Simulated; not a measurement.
# Amorphous carbon (111 atoms) under strain

Aim: relax amorphous carbon (111 atoms), then change its volume and shape to read moduli from the stress.

Main program and level: unnamed code; Kohn-Sham DFT, RPBE, PAW (set soft_2), plane waves.

## (1) Set-up

The cell holds 111 atoms: 111 C. Its edges and angles: a = 8.867 Å, b = 8.867 Å, c = 8.867 Å, α = 90.0°, β = 90.0°, γ = 90.0°. 111 atoms (111 C) placed at random at 3.18 g/cm³, melted at 6000 K for 10 ps at fixed volume with the Tersoff potential (Tersoff, Phys. Rev. B 39, 5566 (1989)). Quenched from 6000 K to 300 K at 100 K/ps and fixed volume, annealed at 1500 K for 20 ps, held 5 ps.

What the set-up can't give: The quench rate of 100 K/ps is orders of magnitude faster than experiment, which tends to freeze in extra defects. The starting topology of bonds comes from the classical model, and needn't be the one that DFT or experiment would give.

## (2) Single point at the start

A single point comes first, to see the forces before anything moves.

input.yaml

```yaml
crystal:
  lattice:
    - [8.8666, 0.0, 0.0]
    - [0.0, 8.8666, 0.0]
    - [0.0, 0.0, 8.8666]
  atoms:
    - { symbol: C, position: [0.79867, 0.41882, 0.37374] }
    - { symbol: C, position: [0.91418, 0.67519, 0.32489] }
    - { symbol: C, position: [0.55074, 0.94754, 0.31681] }
    - { symbol: C, position: [0.73376, 0.12877, 0.19143] }
    - { symbol: C, position: [0.16505, 0.44595, 0.26024] }
    - { symbol: C, position: [0.06515, 0.15392, 0.61285] }
    - { symbol: C, position: [0.93592, 0.94589, 0.71922] }
    - { symbol: C, position: [0.23338, 0.60328, 0.01674] }
    - { symbol: C, position: [0.14167, 0.06973, 0.86682] }
    - { symbol: C, position: [0.74262, 0.4412, 0.8978] }
    - { symbol: C, position: [0.60899, 0.10036, 0.3071] }
    - { symbol: C, position: [0.48304, 0.45281, 0.42125] }
    - { symbol: C, position: [0.63637, 0.35904, 0.41483] }
    - { symbol: C, position: [0.81558, 0.94418, 0.97353] }
    - { symbol: C, position: [0.43824, 0.39882, 0.93232] }
    - { symbol: C, position: [0.05042, 0.062, 0.00783] }
    - { symbol: C, position: [0.94591, 0.36746, 0.46241] }
    - { symbol: C, position: [0.91506, 0.21921, 0.54487] }
    - { symbol: C, position: [0.51274, 0.29769, 0.82495] }
    - { symbol: C, position: [0.51786, 0.48013, 0.15296] }
    - { symbol: C, position: [0.18012, 0.76916, 0.53663] }
    - { symbol: C, position: [0.7547, 0.98174, 0.51395] }
    - { symbol: C, position: [0.44387, 0.097, 0.04787] }
    - { symbol: C, position: [0.16349, 0.55999, 0.85779] }
    - { symbol: C, position: [0.77216, 0.42331, 0.72581] }
    - { symbol: C, position: [0.80073, 0.78432, 0.91982] }
    - { symbol: C, position: [0.13398, 0.06104, 0.31632] }
    - { symbol: C, position: [0.65496, 0.04243, 0.64569] }
    - { symbol: C, position: [0.83873, 0.11031, 0.44379] }
    - { symbol: C, position: [0.34074, 0.83589, 0.50974] }
    - { symbol: C, position: [0.5907, 0.88082, 0.15698] }
    - { symbol: C, position: [0.0123, 0.80285, 0.7609] }
    - { symbol: C, position: [0.95299, 0.71422, 0.8877] }
    - { symbol: C, position: [0.48876, 0.31773, 0.66341] }
    - { symbol: C, position: [0.34786, 0.6505, 0.27752] }
    - { symbol: C, position: [0.21822, 0.22279, 0.5952] }
    - { symbol: C, position: [0.689, 0.75231, 0.18802] }
    - { symbol: C, position: [0.92281, 0.9403, 0.22288] }
    - { symbol: C, position: [0.71372, 0.77356, 0.7828] }
    - { symbol: C, position: [0.79504, 0.75282, 0.64216] }
    - { symbol: C, position: [0.41982, 0.72568, 0.8138] }
    - { symbol: C, position: [0.49053, 0.56563, 0.28668] }
    - { symbol: C, position: [0.65271, 0.88464, 0.42367] }
    - { symbol: C, position: [0.58406, 0.08492, 0.98289] }
    - { symbol: C, position: [0.22856, 0.356, 0.50312] }
    - { symbol: C, position: [0.37236, 0.968, 0.61174] }
    - { symbol: C, position: [0.04012, 0.8509, 0.47159] }
    - { symbol: C, position: [0.51493, 0.47211, 0.60214] }
    - { symbol: C, position: [0.72901, 0.29629, 0.96832] }
    - { symbol: C, position: [0.92432, 0.49322, 0.7162] }
    - { symbol: C, position: [0.5967, 0.1993, 0.43685] }
    - { symbol: C, position: [0.49854, 0.54363, 0.00028] }
    - { symbol: C, position: [0.38352, 0.91983, 0.35383] }
    - { symbol: C, position: [0.16175, 0.7783, 0.70675] }
    - { symbol: C, position: [0.98727, 0.55281, 0.85265] }
    - { symbol: C, position: [0.33687, 0.11295, 0.54091] }
    - { symbol: C, position: [0.25364, 0.50308, 0.72617] }
    - { symbol: C, position: [0.83258, 0.80574, 0.26977] }
    - { symbol: C, position: [0.88117, 0.09894, 0.28576] }
    - { symbol: C, position: [0.17897, 0.61181, 0.48435] }
    - { symbol: C, position: [0.05903, 0.33564, 0.33518] }
    - { symbol: C, position: [0.73068, 0.13337, 0.76103] }
    - { symbol: C, position: [0.33639, 0.81229, 0.23928] }
    - { symbol: C, position: [0.01708, 0.78894, 0.01822] }
    - { symbol: C, position: [0.21367, 0.42688, 0.09516] }
    - { symbol: C, position: [0.61099, 0.66459, 0.31544] }
    - { symbol: C, position: [0.88553, 0.87862, 0.57163] }
    - { symbol: C, position: [0.28307, 0.82563, 0.80238] }
    - { symbol: C, position: [0.96967, 0.43879, 0.9825] }
    - { symbol: C, position: [0.34978, 0.97129, 0.03378] }
    - { symbol: C, position: [0.34865, 0.35395, 0.39489] }
    - { symbol: C, position: [0.004, 0.46832, 0.58275] }
    - { symbol: C, position: [0.95858, 0.93734, 0.06134] }
    - { symbol: C, position: [0.48442, 0.19366, 0.55978] }
    - { symbol: C, position: [0.60941, 0.7267, 0.46893] }
    - { symbol: C, position: [0.25967, 0.32064, 0.7486] }
    - { symbol: C, position: [0.63552, 0.19769, 0.87745] }
    - { symbol: C, position: [0.06718, 0.91134, 0.30843] }
    [... 27 atom lines left out ...]
    - { symbol: C, position: [0.05964, 0.04915, 0.72579] }
    - { symbol: C, position: [0.67414, 0.51373, 0.62735] }
    - { symbol: C, position: [0.65624, 0.56554, 0.96783] }
    - { symbol: C, position: [0.55624, 0.33108, 0.16431] }
    - { symbol: C, position: [0.55308, 0.82144, 0.7768] }
    - { symbol: C, position: [0.81402, 0.39366, 0.2094] }
kpoints:
  mp_grid: { grid: [2, 2, 2] }
hamiltonian:
  xc: rpbe
scf:
  occupations: { method: gaussian, width: 0.05 }
output:
  forces: true
```

Started as:

```bash
> dft run input.yaml --threads 4 --pin off --max-ram 8192MiB --backend cpu --events-out ev --progress --plain --runs-dir out
```

Numbers of over 12 decimals in the logs are rounded to 6 here.

What it wrote:

```text
Engine: dft, aarch64-unknown-linux-gnu
Pseudopotentials: kind: paw
Pseudopotential: C, paw, valence charge 4, recommended cutoff 420 eV (normal), C.paw
Functional definition: RPBE
  parameter kappa = 0.804
  parameter beta = 0.066725
  exchange = rpbe_x(kappa = kappa, mu = beta*pi^2/3)
  correlation = pbe_c(beta = beta)
Crystal: 111 atoms, lattice volume = 697.062 Å³
Basis set: ecut = 420 eV, 13613 PW (Γ), exchange–correlation on 120×120×120 points (8 copies of the dense FFT grid, shifted against one another)
Bands: 333, of which v1, the nominal top of the filled ones, is band 222 counted from 1 (221 counted from 0)
Symmetry: 1 space group operations
Space group: P1 (ITA 1), of the structure as read, at distance tolerance 8.9e-5 Å
k-points: 8
Non-local potential: C, projectors of the file, l = 0: 2, l = 1: 2, l = 2: 1
PAW form: soft (Blöchl's): semilocal exchange-correlation on the pseudo side does not see the compensation charge
PAW frozen core: C, regenerated for the run's functional, and the local potential with it (the file was generated under x = pbe(κ = 0.804, μ = 0.219515), c = pbe(β = 0.066725))
PAW one-centre angular grid: C, 110 points (default); XC on 64 Gauss nodes
Initial density: superposition of atomic densities (neutral atoms: chi_scale 0, normalization atom), corrected by the library's trained network
Initial wavefunctions: pseudopotential atomic-orbital guess
Functional: x = rpbe, c = pbe(β = 0.066725)
SCF iter   1: F=—  HF=-27883.429495 eV  |F-HF|=—  |Δ(HF+E_count)|=         —  Δρ=1.77e-2  dr2=3.45e0  ethr=1.77e-3  ⟨swp⟩=6.4  Hψ=10931  notcnv=0  defer=635
preconditioner: auto → Kerker (q_TF=auto, 2.531 Å⁻¹)  [metal: Δε(μ)=0.045 eV  Ē_g=15.528 eV  σ=0.050 eV  W_gap=0.45  n_scr=178 (ndim 8)  ℏωp=29.6 eV  f_vac=0.001  D(μ)=14.78/eV (n_scr^D=80)]
SCF iter   2: F=—  HF=-27883.122104 eV  |F-HF|=—  |Δ(HF+E_count)|=   3.07e-1  Δρ=9.68e-3  dr2=1.37e0  ethr=7.77e-4  ⟨swp⟩=1.0  Hψ=3064  notcnv=0  defer=698
SCF iter   3: F=—  HF=-27882.916703 eV  |F-HF|=—  |Δ(HF+E_count)|=   2.05e-1  Δρ=2.17e-3  dr2=1.03e-1  ethr=3.09e-4  ⟨swp⟩=3.0  Hψ=3327  notcnv=0  defer=711
SCF iter   4: F=—  HF=-27882.900713 eV  |F-HF|=—  |Δ(HF+E_count)|=   1.60e-2  Δρ=8.10e-4  dr2=1.27e-2  ethr=2.31e-5  ⟨swp⟩=3.0  Hψ=3313  notcnv=0  defer=794
SCF iter   5: F=—  HF=-27882.899369 eV  |F-HF|=—  |Δ(HF+E_count)|=   1.34e-3  Δρ=2.87e-4  dr2=1.86e-3  ethr=2.86e-6  ⟨swp⟩=3.0  Hψ=3484  notcnv=0  defer=794
SCF iter   6: F=—  HF=-27882.899253 eV  |F-HF|=—  |Δ(HF+E_count)|=   1.16e-4  Δρ=8.93e-5  dr2=2.16e-4  ethr=4.19e-7  ⟨swp⟩=3.0  Hψ=3345  notcnv=0  defer=794
SCF iter   7: F=—  HF=-27882.899254 eV  |F-HF|=—  |Δ(HF+E_count)|=   3.78e-7  Δρ=2.46e-5  dr2=1.78e-5  ethr=4.86e-8  ⟨swp⟩=2.9  Hψ=3843  notcnv=0  defer=794
SCF iter   8: F=—  HF=-27882.898927 eV  |F-HF|=—  |Δ(HF+E_count)|=   3.27e-4  Δρ=8.15e-6  dr2=1.64e-6  ethr=4.00e-9  ⟨swp⟩=2.9  Hψ=4457  notcnv=0  defer=813
SCF iter   9: F=—  HF=-27882.898927 eV  |F-HF|=—  |Δ(HF+E_count)|=   1.89e-7  Δρ=2.54e-6  dr2=1.29e-7  ethr=3.69e-10  ⟨swp⟩=2.2  Hψ=3297  notcnv=0  defer=813
SCF iter  10: F=-27882.898927 eV  HF=-27882.898927 eV  |F-HF|=2.42e-9  |Δ(HF+E_count)|=   2.78e-8  Δρ=8.06e-7  dr2=1.11e-8  ethr=2.25e-11  ⟨swp⟩=3.4  Hψ=6372  notcnv=0
SCF 1 converged in 10 iterations: F = -27882.898927 eV  dr2 = 1.11e-8
  greatest PAW one-centre occupation: 0.698 electrons in one spin orbital (limit 2), on the C atom at site 59 (counted from 0), in its partial waves of l = 0
SCF converged after 10 iterations
Free energy (F): -27882.898927 eV
Harris-Foulkes:  -27882.898927 eV  (|F-HF|=2.42e-9)
Internal energy: -27882.881419 eV  (E = F + TS)
E sigma→0 (E₀):  -27882.890173 eV
Entropy (-TS):   -0.017508 eV (-0.158 meV/atom)
Fermi energy:    12.424491 eV
--- Per-component energies (eV) ---
  E_band       = 1225.124389
  E_kinetic    = 10192.479620
  E_local      = -9502.479014  (includes V_loc(G=0)·N_el)
  E_nonlocal   = 2952.678752
  E_hartree    = 2473.916317
  E_xc         = -5389.184135
  E_vxc        = -6679.027991  (∫ρ·V_xc dr)
  E_paw        = -11134.881002  (= ΣΔE_a)
  E_vpaw       = -686.361575  (= ΣTr[D̂ρ^β])
  E_aug_tail   = 0.000770  (compensation charges beyond the density's cutoff)
  E_ewald      = -17473.768327
  E_core_change = -1.644400  (= ΣΔE_core)
  E_smearing   = -0.017508  (= −TS)
  E_closure    = -0.000000  (closes the sum)
  Σ components = -27882.898927   (vs F -27882.898927, Δ=0.00e0)
--- Forces (eV/Å), atoms counted from 1 ---
  atom   1  C     -1.47652413    -0.45640727     0.49629702
  atom   2  C      0.13489054    -0.50205633     1.19325998
  atom   3  C      0.04199210     1.06929558    -1.22181727
  atom   4  C     -1.14657171    -1.25294867     1.55591500
  atom   5  C     -1.26580093     0.43547663    -0.49735574
  atom   6  C      0.45683732     0.45696741     0.31489126
  atom   7  C      2.53884522    -1.74706211    -0.12411275
  atom   8  C     -1.73215261    -0.62371588    -0.87655261
  atom   9  C      0.95147665     2.05621850     0.90504631
  atom  10  C     -0.07855190    -1.44628176    -0.51360286
  atom  11  C     -1.11065332     2.30147232     1.90997182
  atom  12  C      1.82038205    -0.79166250     0.29897967
  atom  13  C      0.59872262    -0.25051137    -1.41199471
  atom  14  C     -0.15979582    -0.30367817    -0.99442046
[...]
atom 110  C      0.63399749     0.74934451    -1.14593776
  atom 111  C      1.53177379     1.59188387    -0.74425540
  max |Σ_I F_I| component: 3.53e-5 eV/Å
```

Run time: 61 s. Hardware: 4 threads of Arm Neoverse V1, shared host; peak memory 5 GiB; 3.9 min of CPU time.

Reading the cycles: dr2 is the Hartree energy of the density residual (eV), the measure of convergence; HF is the Harris–Foulkes estimate of the energy, which meets the free energy F at convergence.

The r.m.s. force at the start is 1.4 eV/Å.

(Continued in part 2 of 3.)

[Logs are printed without paths, hosts, clocks, repeated set-up lines and the standing remarks that a program may print on its own settings, such as how far it seeks lower states.]

[Hosts, paths, dates, database ids (printed as entryN), source tags and the programs' standing remarks are cut or masked in the printed files.]
